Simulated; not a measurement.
# Optical response of a layer of CdHSCl (model structure), part 2 of 2

Wanted: the polarisability per area and the absorbance of a CdHSCl (model structure) sheet. The structure is a model built here, which may or may not match a known phase.

DFT, PBE, plane-wave PAW, default files, scalar-relativistic, independent-particle optical response without local fields.

So far: Set-up; Relaxation.

## Step 3: Ground state and bands

First the ground state: is it a metal or has it a gap?

This step: DFT, PBE, plane-wave PAW, default files, scalar-relativistic, ground state.

Contents of input.yaml:

```yaml
crystal:
  lattice:
    - [4.0905981301, 0.0, 0.0]
    - [2.045299065, 3.5425618973, 0.0]
    - [0.0, 0.0, 31.3942088493]
  atoms:
    - { symbol: Cd, position: [0.0, 0.0, 0.296984969] }
    - { symbol: Cl, position: [0.3333333333, 0.3333333333, 0.2521567381] }
    - { symbol: S, position: [0.6666666667, 0.6666666667, 0.3365118415] }
    - { symbol: H, position: [0.6666666667, 0.6666666667, 0.3795990557] }
  periodic: [true, true, false]
kpoints:
  mp_grid: { grid: [8, 8, 1] }
  band_path:
    path:
      - [0.0, 0.0, 0.0]
      - [0.0, -0.5, 0.0]
      - [0.33333333, -0.33333333, 0.0]
      - [0.0, 0.0, 0.0]
    npoints: 20
scf:
  occupations: { method: fermi_dirac, width: 0.05 }
  n_extra_bands: 8
hamiltonian:
  xc: pbe
  pseudopotentials: { kind: paw }
output:
  forces: true
  stress: true
  populations: true
  write_bands: true
```

Started as:

```sh
$ dft run input.yaml --threads 4 --pin off --max-ram 8192MiB --backend cpu --events-out ev --progress --plain --runs-dir out
```

Numbers of over 12 decimals in the logs are rounded to 6 here.

What it wrote:

```text
[...]
Crystal: 4 atoms, lattice volume = 454.940 Å³
Basis set: ecut = 420 eV, 8841 PW (Γ), exchange–correlation on 60×60×432 points (8 copies of the dense FFT grid, shifted against one another)
Bands: 25, of which v1, the nominal top of the filled ones, is band 17 counted from 1 (16 counted from 0)
Symmetry: 6 space group operations
[...]
k-points: 10 of 64 (time reversal used)
[...]
SCF iter   1: F=—  HF=-10254.130247 eV  |F-HF|=—  |Δ(HF+E_count)|=         —  Δρ=8.87e-4  dr2=1.77e-2  ethr=1.77e-3  ⟨swp⟩=12.0  Hψ=1871  notcnv=0  defer=8
[...]
SCF iter   8: F=-10254.131198 eV  HF=-10254.131198 eV  |F-HF|=4.00e-11  |Δ(HF+E_count)|=   5.16e-9  Δρ=1.31e-6  dr2=9.80e-9  ethr=2.94e-10  ⟨swp⟩=24.8  Hψ=1887  notcnv=0
SCF 1 converged in 8 iterations: F = -10254.131198 eV  dr2 = 9.80e-9
[...]
NSCF: frozen V_eff on 61 k-points
SCF converged after 8 iterations
Free energy (F): -10254.131198 eV
[...]
Internal energy: -10254.131198 eV  (E = F + TS)
E sigma→0 (E₀):  -10254.131198 eV
Fermi energy:    -4.762232 eV
[...]
--- Forces (eV/Å), atoms counted from 1 ---
  atom   1  Cd    -0.00000000    -0.00000000    -0.00180759
  atom   2  Cl    -0.00000000    -0.00000000    -0.00081154
  atom   3  S      0.00000000     0.00000000     0.00788610
  atom   4  H     -0.00000000     0.00000000    -0.00521002
  max |Σ_I F_I| component: 5.69e-5 eV/Å
--- 2D stress c σ (N/m, compression-positive) ---
        0.013470       0.000000       0.000000
        0.000000       0.013470       0.000000
        0.000000       0.000000       0.000000
  P = ½ c Tr σ = 0.0135 N/m
--- Band table (eV; the first three rows and the last of 10) ---
  k-point 0: bands = [... 13 lower, -7.2379, -7.2379, -6.2160, -6.2160, -3.4142, -1.7650 (-1.7653°), -1.6683 (-1.6693°), -0.8069, ... 4 higher]
  k-point 1: bands = [... 13 lower, -7.4876, -7.3530, -6.5775, -6.2425, -3.0209 (-3.0209°), -1.6095 (-1.6101°), -1.2721 (-1.2722°), -0.6492, ... 4 higher]
  k-point 2: bands = [... 13 lower, -7.7468, -7.6311, -7.0708, -6.2900, -2.3788 (-2.3788°), -1.5227 (-1.5227°), -0.5219 (-0.5327°), -0.1356, ... 4 higher]
  k-point 9: bands = [... 13 lower, -8.4747, -7.9616, -7.5417, -6.5836, -1.7101, -0.8640, 0.7707 (0.7707°), 1.2313 (1.2313°), ... 4 higher]
  ° read free of the cell's end (the report's vacuum.weakly_bound_levels)
--- Löwdin populations: 4 sites ---
  site symbol       q [e]
     0     Cd     18.6830
     1     Cl      7.5971
     2      S      6.6251
     3      H      0.8502
  spilling = 0.007194 (of n_electrons = 34.000000)
```

It took 31 s on 4 threads of AMD EPYC 7R43, shared host; peak memory 0.89 GiB.

In the SCF lines HF is the Harris–Foulkes energy and dr2 the Hartree energy of the density residual, in eV; the loop may stop once dr2 is under the threshold and the program's other checks hold. Hψ counts applications of the Hamiltonian.

Numbers from this step:

| Property | Result |
| --- | --- |
| free energy | -10254.1312 eV |
| Fermi energy | -4.762 eV |
| gap by band count | 2.802 eV |
| electrons | 34 |
| symmetry operations | 6 |
| gap on the k-mesh | 2.802 eV |
| gap on the path | 2.802 eV |
| least direct gap on the path | 2.802 eV |

There is a gap, 2.80 eV on the path, so no carriers' term is needed. The cell is left with forces up to 0.01 eV/Å after its relaxation.

The electronic bands at the labelled points (eV, zero at the Fermi level; v1 is the highest filled band, c1 the lowest empty one):

```tsv
point	v4	v3	v2	v1	c1	c2	c3	c4
Γ	-2.48	-2.48	-1.45	-1.45	1.35	3.00	3.09	3.96
halfway	-2.98	-2.87	-2.31	-1.53	2.38	3.24	4.24	4.63
M	-3.64	-3.26	-2.36	-1.57	2.45	3.69	4.92	5.59
halfway	-3.68	-3.29	-2.52	-1.77	2.82	3.83	5.33	5.90
K	-3.71	-3.11	-2.96	-1.83	3.13	3.93	5.60	5.97
halfway	-3.40	-2.77	-2.30	-1.71	2.61	3.36	4.54	4.87
Γ	-2.48	-2.48	-1.45	-1.45	1.35	3.00	3.09	3.96
```

## Step 4: Spectrum

With the density converged, the vertical transitions are summed over the zone.

This step: DFT, PBE, plane-wave PAW, default files, scalar-relativistic, independent-particle optical response without local fields.

input.yaml, the sections that differ from step 3:

```yaml
kpoints:
  mp_grid: { grid: [8, 8, 1] }
scf:
  occupations: { method: fixed }
output:
  optics:
    e_range: [0, 15]
    de: 0.05
    sigma: 0.05
    nscf_kmesh: { grid: [13, 13, 1] }
    bands: { spectra_wanted_up_to: 15 }
# crystal, hamiltonian: as in step 3
```

What it wrote:

```text
[...]
Crystal: 4 atoms, lattice volume = 454.940 Å³
Basis set: ecut = 420 eV, 8841 PW (Γ)
Bands: 21, of which v1, the nominal top of the filled ones, is band 17 counted from 1 (16 counted from 0)
Symmetry: 6 space group operations
[...]
k-points: 10 of 64 (time reversal used)
[...]
SCF iter   1: F=—  HF=-10254.131671 eV  |F-HF|=—  |Δ(HF+E_count)|=         —  Δρ=9.12e-4  dr2=1.89e-2  ethr=1.77e-3  ⟨swp⟩=6.6  Hψ=1087  notcnv=0  defer=20
[...]
SCF iter  11: F=-10254.131247 eV  HF=-10254.131247 eV  |F-HF|=9.09e-12  |Δ(HF+E_count)|=  1.29e-10  Δρ=3.15e-8  dr2=4.10e-12  ethr=1.00e-12  ⟨swp⟩=14.2  Hψ=1458  notcnv=0
SCF 1 converged in 11 iterations: F = -10254.131247 eV  dr2 = 4.10e-12
[...]
output.optics: what the bands over the 85 summed would add to eps1, eps2 and the energy-loss function is held between a lower and an upper bound (6 Lanczos steps). eps1, eps2 and their loss function (loss_summed_bands) are given on every row as the summed bands alone make them. Along an axis, on a row where the two bounds hold the loss function to about 1 % of the greater of itself and 0.5 % of |1/eps|, its cell (loss_completed) is given, with the completed eps1 and eps2 that it is formed of (a cell that is left empty reads nan in the table and null in the record). The two bounds hold it so along every axis on all 301 rows up to 15.000 eV. [rest of the remark cut]
SCF converged after 11 iterations
Free energy (F): -10254.131247 eV
[...]
Internal energy: -10254.131247 eV  (E = F + TS)
E sigma→0 (E₀):  -10254.131247 eV
Fermi energy:    -6.216003 eV
[...]
--- Band table (eV; the first three rows and the last of 10) ---
  k-point 0: bands = [... 13 lower, -7.2379, -7.2379, -6.2160, -6.2160, -3.4140, -1.7653 (-1.7658°), -1.6694, -0.8634]
  k-point 1: bands = [... 13 lower, -7.4875, -7.3530, -6.5775, -6.2425, -3.0207 (-3.0207°), -1.6098 (-1.6106°), -1.2723, -0.7052]
  k-point 2: bands = [... 13 lower, -7.7468, -7.6311, -7.0708, -6.2901, -2.3786 (-2.3786°), -1.5218 (-1.5218°), -0.5264, -0.1834]
  k-point 9: bands = [... 13 lower, -8.4747, -7.9617, -7.5417, -6.5837, -1.7101, -0.8636, 0.7711, 1.2316]
  ° read free of the cell's end (the report's vacuum.weakly_bound_levels)
```

It took 2.7 min on 4 threads; peak memory 1.6 GiB.

Read-outs, printed or worked out from the files:

- static polarisability along x: 1.623 Å
- onset (0.5 % absorbance, or the direct gap if higher): 2.812 eV
- strongest absorbance peak: 5.712 eV
- peak absorbance: 16.85 %
- least direct gap on the mesh: 2.802 eV
- bands summed: 85
- spectra valid up to: 20.41 eV
- program's estimate of the k-sum error in Im epsilon: 0.12 %
- electrons in the f-sum: 15.85

The absorbance of the free sheet, E ∥ x or y has structure finer than the step of the table below, so its rows give means over 0.5 eV, whole bins alone (the curve runs from 0 to 15 eV). Peaks (eV: height): 5.70: 16.7, 6.50: 12.6, 7.10: 9.47, 7.60: 9.63, 8.90: 11.1, 10.10: 9.78, 10.90: 9.93.

The absorbance of the free sheet, E ∥ x or y by photon energy; means over each step:

```tsv
photon energy (eV)	absorbance of the free sheet, E ∥ x or y (%)
2.0	0
2.5	0.00318
3.0	0.698
3.5	0.684
4.0	2.90
4.5	3.73
5.0	5.96
5.5	9.17
6.0	9.92
6.5	9.86
7.0	7.81
7.5	7.83
8.0	7.62
8.5	8.18
9.0	7.96
9.5	8.07
10.0	7.24
10.5	7.79
11.0	7.74
11.5	6.96
12.0	6.60
12.5	5.94
13.0	6.53
13.5	6.23
14.0	4.94
14.5	4.65
```

The Im polarisability per area, E ∥ x or y has structure finer than the step of the table below, so its rows give means over 0.5 eV, whole bins alone (the curve runs from 0 to 15 eV). Peaks (eV: height): 4.10: 1.79, 5.70: 5.58, 6.50: 3.51, 7.10: 2.32, 7.60: 2.21, 8.90: 2.21, 10.10: 1.69.

Im polarisability per area, E ∥ x or y against photon energy; means over each step:

```tsv
photon energy (eV)	Im polarisability per area, E ∥ x or y (Å)
2.0	0
2.5	0.00182
3.0	0.367
3.5	0.310
4.0	1.17
4.5	1.35
5.0	1.99
5.5	2.92
6.0	2.91
6.5	2.66
7.0	1.91
7.5	1.78
8.0	1.62
8.5	1.65
9.0	1.52
9.5	1.46
10.0	1.23
10.5	1.27
11.0	1.20
11.5	1.03
12.0	0.927
12.5	0.794
13.0	0.846
13.5	0.778
14.0	0.585
14.5	0.530
```

The Re polarisability per area, E ∥ x or y by photon energy:

photon energy (eV), Re polarisability per area, E ∥ x or y (Å) and a bar from the least value:
```
      0.0       1.62 ##################
      0.5       1.63 ###################
      1.0       1.67 ###################
      1.5       1.73 ###################
      2.0       1.84 ####################
      2.5       2.05 ######################
      3.0       2.17 #######################
      3.5       2.37 ########################
      4.0       3.07 ##############################
      4.5       2.76 ############################
      5.0       2.24 #######################
      5.5       2.82 ############################
      6.0       0.54 ##########
      6.5       0.25 ########
      7.0       0.47 #########
      7.5       0.42 #########
      8.0       0.00 ######
      8.5       0.08 ######
      9.0      -0.66 
      9.5      -0.24 ####
     10.0       0.14 #######
     10.5      -0.44 ##
     11.0      -0.71 
     11.5      -0.65 
     12.0      -0.57 #
     12.5      -0.42 ##
     13.0      -0.24 ####
     13.5      -0.68 
     14.0      -0.58 #
     14.5      -0.44 ##
     15.0      -0.34 ###
```

## Step 5: Static response with local fields

A static field by perturbation theory: the induced potential is included, and the Born charges come with it.

This step: DFT, PBE, plane-wave PAW, default files, scalar-relativistic, static field response by perturbation theory with local fields.

Edit input.yaml of step 4 so:

```diff
@@ -18,8 +18,2 @@
   pseudopotentials: { kind: paw }
-output:
-  optics:
-    e_range: [0, 15]
-    de: 0.05
-    sigma: 0.05
-    nscf_kmesh: { grid: [13, 13, 1] }
-    bands: { spectra_wanted_up_to: 15 }
+dielectric: {}
```

What it wrote:

```text
[...]
Crystal: 4 atoms, lattice volume = 454.940 Å³
Basis set: ecut = 420 eV, 8841 PW (Γ), exchange–correlation on 60×60×432 points (8 copies of the dense FFT grid, shifted against one another)
Bands: 21, of which v1, the nominal top of the filled ones, is band 17 counted from 1 (16 counted from 0)
Symmetry: 6 space group operations
k-points: 21 of 64 (irreducible under 2 space group operations, time reversal used)
[...]
SCF iter   1: F=—  HF=-10254.131432 eV  |F-HF|=—  |Δ(HF+E_count)|=         —  Δρ=9.11e-4  dr2=1.89e-2  ethr=1.77e-3  ⟨swp⟩=6.6  Hψ=2284  notcnv=0  defer=42
[...]
SCF iter  10: F=-10254.131198 eV  HF=-10254.131198 eV  |F-HF|=1.78e-10  |Δ(HF+E_count)|=   1.90e-9  Δρ=1.38e-7  dr2=6.84e-11  ethr=1.00e-12  ⟨swp⟩=14.0  Hψ=3303  notcnv=0
SCF 1 converged in 10 iterations: F = -10254.131198 eV  dr2 = 6.84e-11
[...]
DFPT response loops at Γ: preconditioner auto → none (the input reference at scf.mixing.eps_inf says where Resta's filter doesn't serve); β = 0.50; Broyden in place of MSR1
── the response to a field inside a basis, on 8×8×1 k-points: an SCF that follows is theirs, and a resumed run solves both again ──
Bands: 18, of which v1, the nominal top of the filled ones, is band 17 counted from 1 (16 counted from 0)
k-points: 20 of 64 (irreducible under 2 space group operations, time reversal used)
[...]
Eigensolver: Dense (20 Hₖ)
SCF iter   1: F=—  HF=-10254.124546 eV  |F-HF|=—  |Δ(HF+E_count)|=         —  Δρ=9.06e-5  dr2=6.44e-6  ethr=1.00e-1
[...]
SCF iter   4: F=-10254.124556 eV  HF=-10254.124556 eV  |F-HF|=1.00e-8  |Δ(HF+E_count)|=   1.78e-7  Δρ=1.73e-6  dr2=1.95e-8  ethr=1.71e-9
SCF 1 converged in 4 iterations: F = -10254.124556 eV  dr2 = 1.95e-8
[...]
SCF converged after 10 iterations
Free energy (F): -10254.131198 eV
[...]
Internal energy: -10254.131198 eV  (E = F + TS)
E sigma→0 (E₀):  -10254.131198 eV
Fermi energy:    -6.216056 eV
[...]
--- Band table (eV; the first three rows and the last of 21) ---
  k-point 0: bands = [... 13 lower, -7.2379, -7.2379, -6.2161, -6.2161, -3.4142, -1.7649 (-1.7653°), -1.6683, -0.8076]
  k-point 1: bands = [... 13 lower, -7.4876, -7.3530, -6.5776, -6.2425, -3.0209 (-3.0209°), -1.6093 (-1.6100°), -1.2722, -0.6498]
  k-point 2: bands = [... 13 lower, -7.7469, -7.6311, -7.0708, -6.2901, -2.3788 (-2.3788°), -1.5226 (-1.5227°), -0.5220, -0.1361]
  k-point 20: bands = [... 13 lower, -8.5054, -7.7724, -7.4181, -6.5764, -1.7929, -1.0215, 0.4551, 1.2197]
  ° read free of the cell's end (the report's vacuum.weakly_bound_levels)
--- Dielectric response (ions clamped): 3 representative field directions + reference, inside a basis on a mesh of 64 k-points (Σ response iterations 18) ---
  ε∞ (high-frequency dielectric tensor):
        1.598680     0.000000     0.000000
        0.000000     1.598680     0.000000
        0.000000     0.000000     1.134406
  α∞ (the layer's polarisability for a field applied outside it; Å, Gaussian; ε∞ is over the cell's 31.394 Å):
        1.495665     0.000000     0.000000
        0.000000     1.495665     0.000000
        0.000000     0.000000     0.335783
  Born effective charges Z* (e; rows j = field, columns β = displacement):
    site 0:
         2.72511    0.00000    0.00000
         0.00000    2.72511    0.00000
         0.00000    0.00000    0.47486
    site 1:
        -1.43552   -0.00000   -0.00000
        -0.00000   -1.43552   -0.00000
        -0.00000   -0.00000   -0.25957
    site 2:
        -1.17714   -0.00000   -0.00000
        -0.00000   -1.17714   -0.00000
        -0.00000   -0.00000   -0.20374
    site 3:
        -0.11245    0.00000    0.00000
         0.00000   -0.11245    0.00000
        -0.00000    0.00000   -0.01155
  Z* charge neutrality: 2.663e-3 e pre-enforcement
  solved inside a basis spanned on kpoints, on 8×8×1 k-points, its susceptibility summed on 12×12×1: ε∞ is read to err by 2.2e-3, Z* by 2.2e-2 e (field_mesh: kpoints solves on kpoints); Z* is corrected for what the basis lacks
```

The job ended after 2.6 min (4 threads; peak memory 1.6 GiB; 8.1 min of CPU time).

Numbers from this step:

```
static polarisability along x : 1.496 Å
```

Polarisability per area with local fields (Å):

```
1.50 0.00 0.00
0.00 1.50 0.00
0.00 0.00 0.34
```

Diagonal elements. Born, by row:

```tsv
atom	Z*xx (e)	Z*yy (e)	Z*zz (e)
Cd1	2.725	2.725	0.475
Cl2	-1.436	-1.436	-0.26
S3	-1.177	-1.177	-0.204
H4	-0.112	-0.112	-0.012
```

The principal values of the polarisability per area with local fields are 0.34, 1.50 and 1.50 Å.

## Step 6: Results

* gap on the path: 2.80 eV
* least direct gap on the path: 2.80 eV
* static polarisability along x: 1.62 Å
* onset (0.5 % absorbance, or the direct gap if higher): 2.81 eV
* strongest absorbance peak: 5.71 eV
* peak absorbance: 16.8 %
* static polarisability along x (static response with local fields): 1.50 Å

In words: At this level (PBE, independent particles) the CdHSCl sheet has a static in-plane polarisability of 1.62 Å (1.50 Å with local fields) and absorbs 0.0 % of green light at normal incidence. The gap on the path is direct, 2.80 eV. In the base run the highest peak of the absorbance is 16.8 % of normally incident light, at 5.71 eV (E ∥ x, up to 15 eV). With local fields and the functional's kernel the static response is 1.50 against 1.62 for independent particles (-8 %). In the base spectrum excitons and phonon-assisted transitions are missing, and so are local fields; PBE gaps are as a rule too small, which pulls the onset down and the polarisability up. In the base run ε includes the program's bounded estimate of what the bands above those summed add. In the base run the cell is 31.4 Å high, and the in-plane polarisability is (ε − 1) times that height over 4π; a run in another cell uses its own height. Besides steps told in other documents, this task had 1 step that ran out of time; those not told in a step above aren't shown.

[Logs are printed without paths, hosts, clocks, repeated set-up lines and the standing remarks that a program may print on its own settings, such as how far it seeks lower states.]

[Hosts, paths, dates, database ids (printed as entryN), source tags and the programs' standing remarks are cut or masked in the printed files.]
